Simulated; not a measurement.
# Mg (Im-3m, 1 atom in the cell): phonons up a ladder of methods, part 2 of 2

Which level is worth its cost for the vibrations of Mg (Im-3m, 1 atom in the cell)?

DFT PBEsol, scalar-relativistic, plane waves, PAW (the session's first sound run).

So far, highest frequency on the path or at a solved wavevector (cm⁻¹): step 4 (phonons at this level, cutoff 420 eV, task phonons by linear response, PBEsol, PAW) 256; step 6 (phonons at this level, cutoff 420 eV, task phonons by linear response (run 2), LDA, PAW) 260; step 8 (phonons at this level, cutoff 500 eV, task phonons by finite displacements, r2SCAN+rVV10, PAW) 270.

This is not the structure that Mg takes at ambient pressure and room temperature (hexagonal, No. 194); it is a model or a phase of other conditions.

### 10. Phonons at this level, cutoff 500 eV, task phonons by linear response

input.yaml reads:

```yaml
crystal:
  lattice:
    - [-1.7785567203, 1.7785567203, 1.7785567203]
    - [1.7785567203, -1.7785567203, 1.7785567203]
    - [1.7785567203, 1.7785567203, -1.7785567203]
  atoms:
    - { symbol: Mg, position: [0.0, 0.0, 0.0] }
kpoints:
  mp_grid: { grid: [16, 16, 16] }
hamiltonian:
  xc: r2scan
scf:
  occupations: { method: methfessel_paxton, width: 0.15 }
output:
  eigenvalues: true
phonons:
  method: dfpt
  qmesh: [4, 4, 4]
  temperatures: { t_max: 1000, t_step: 50 }
  qpath:
    path:
      - [[0.0, 0.0, 0.0], [0.5, -0.5, 0.5], [0.0, 0.0, 0.5], [0.0, 0.0, 0.0], [0.25, 0.25, 0.25], [0.5, -0.5, 0.5]]
      - [[0.25, 0.25, 0.25], [0.0, 0.0, 0.5]]
    npoints: 10
```

Started as:

```sh
dft run input.yaml --threads 4 --pin off --max-ram 7168MiB --backend cpu --events-out ev --progress --plain --runs-dir out
```

The job ended after 4 min (4 threads of Arm Neoverse V2, shared host; peak memory 2.3 GiB).

Interpolated from a 4×4×4 q mesh. Phonon branches along the path, in cm⁻¹:

```
    point  branch 1  branch 2  branch 3
        Γ         0         0         0
  halfway       183       183       186
        H       251       251       251
  halfway       180       223       258
        N        19       196       268
  halfway        22       141       191
        Γ         0         0         0
  halfway       104       104       224
        P       187       187       187
  halfway       153       237       237
        H       251       251       251
jump to P       187       187       187
  halfway       102       192       243
        N        19       196       268
```

The highest frequency on the path or at a solved wavevector is 267.5 cm⁻¹, +11.7 cm⁻¹ against the base run, at a volume +0.1 % from the base. Acoustic zeros apart, the lowest mode solved is real, 18.7 cm⁻¹.

### 11. The series together

Times are for 4 threads of Arm Neoverse V2, shared host. Results by setting:

```
no.              level  highest frequency on the path or at a solved wavevector (cm⁻¹)  volume per atom (Å³)  lowest mode on the q mesh (acoustic modes at Γ apart) (cm⁻¹)     time  memory (GiB)
  1        PBEsol, PAW                                                           255.8                 22.49                                                        -31.51     55 s           1.8
  2           LDA, PAW                                                           260.1                 21.59                                                         -34.5     53 s           1.7
  3  r2SCAN+rVV10, PAW                                                           269.9                 22.40                                                         20.67  4.6 min           2.4
  4        r2SCAN, PAW                                                           267.5                 22.50                                                         18.67    4 min           2.3
```

The runs together. The phonon density of states by wavenumber; read off at these points; values in 1/cm⁻¹/cell:

```
wavenumber (cm⁻¹)  PBEsol, PAW  LDA, PAW  r2SCAN+rVV10, PAW  r2SCAN, PAW
              -32       2.0e-5    3.5e-4                  -            -
              -18       7.4e-4    7.1e-4                  -            -
               -2       8.4e-4    8.1e-4                  -            -
               12      0.00129   0.00122             8.0e-5       8.0e-5
               28      0.00314   0.00309            0.00229      0.00255
               38       0.0043   0.00421            0.00418      0.00418
               52      0.00611   0.00602            0.00544      0.00551
               68      0.00797   0.00757            0.00688      0.00698
               82      0.00909   0.00886            0.00829      0.00838
               98       0.0104   0.00992            0.00963      0.00972
              112       0.0114    0.0112             0.0108       0.0109
              128      0.00966   0.00949             0.0104       0.0103
              142       0.0101   0.00975            0.00941      0.00945
              158       0.0118    0.0114             0.0101       0.0102
              172       0.0162    0.0149             0.0118       0.0122
              182       0.0241    0.0215             0.0146       0.0153
              188       0.0209    0.0236             0.0173       0.0185
              198       0.0158    0.0161             0.0234       0.0223
              212       0.0155    0.0148             0.0150       0.0150
              228       0.0258    0.0198             0.0152       0.0158
              238       0.0343    0.0311             0.0193       0.0216
              242       0.0229    0.0327             0.0265       0.0312
              258       1.0e-4   0.00502             0.0191       0.0151
```

### 12. The ladder

All rungs together, with their cost.

Cost is the CPU time of the rung's last relaxation and its phonon run, which differ in method or in what they compute, so the costs are not like for like. Ladder, by row:

```
            level  volume (Å³/atom)  gap on mesh (eV)  highest optical mode at Γ (cm⁻¹)  lowest solved mode, acoustic zeros apart (cm⁻¹)  highest frequency (cm⁻¹)  zero-point energy (eV/cell)  mean ε∞  core-minutes
      PBEsol, PAW             22.49                 0                                 –                                            -31.5                     255.8                            –        –           3.6
         LDA, PAW             21.59                 0                                 –                                            -34.5                     260.1                            –        –           3.5
r2SCAN+rVV10, PAW              22.4                 0                                 –                                             20.7                     269.9                      0.03281        –          18.5
      r2SCAN, PAW              22.5                 0                                 –                                             18.7                     267.5                      0.03254        –          16.1
```

### 13. Outcome

```json
{
 "highest frequency on the path or at a solved wavevector, PBEsol, PAW": "256 cm⁻¹",
 "highest frequency on the path or at a solved wavevector, LDA, PAW": "260 cm⁻¹",
 "highest frequency on the path or at a solved wavevector, r2SCAN+rVV10, PAW": "270 cm⁻¹",
 "highest frequency on the path or at a solved wavevector, r2SCAN, PAW": "268 cm⁻¹"
}
```

In words: Across the rungs the highest frequency on the path or at a solved wavevector spans 256 cm⁻¹ (PBEsol, PAW) to 270 cm⁻¹ (r2SCAN+rVV10, PAW), a spread of 5.5 % of the base value, while the cell spans 21.59 (LDA, PAW) to 22.50 Å³/atom (r2SCAN, PAW). Whether the structure is stable hangs on the level: modes beyond 10i cm⁻¹ appear under PBEsol, PAW and LDA, PAW alone. The phonon runs cost from 3.4 min (LDA, PAW) to 18 min (r2SCAN+rVV10, PAW) of CPU time. The rungs differ in method, mesh or in what they compute (field response, Raman tensors), so these times are not like for like. With no gap, or one that is small against the smearing, the frequencies hang on the k mesh and the smearing, most of all near Kohn anomalies. A phonon run warned that its eigensolver left some bands unconverged in a pass. These are harmonic frequencies at zero temperature: anharmonic shifts, linewidths and thermal expansion are left out.

[Logs are printed without paths, hosts, clocks, repeated set-up lines and the standing remarks that a program may print on its own settings, such as how far it seeks lower states.]

[Hosts, paths, dates, database ids (printed as entryN), source tags and the programs' standing remarks are cut or masked in the printed files.]
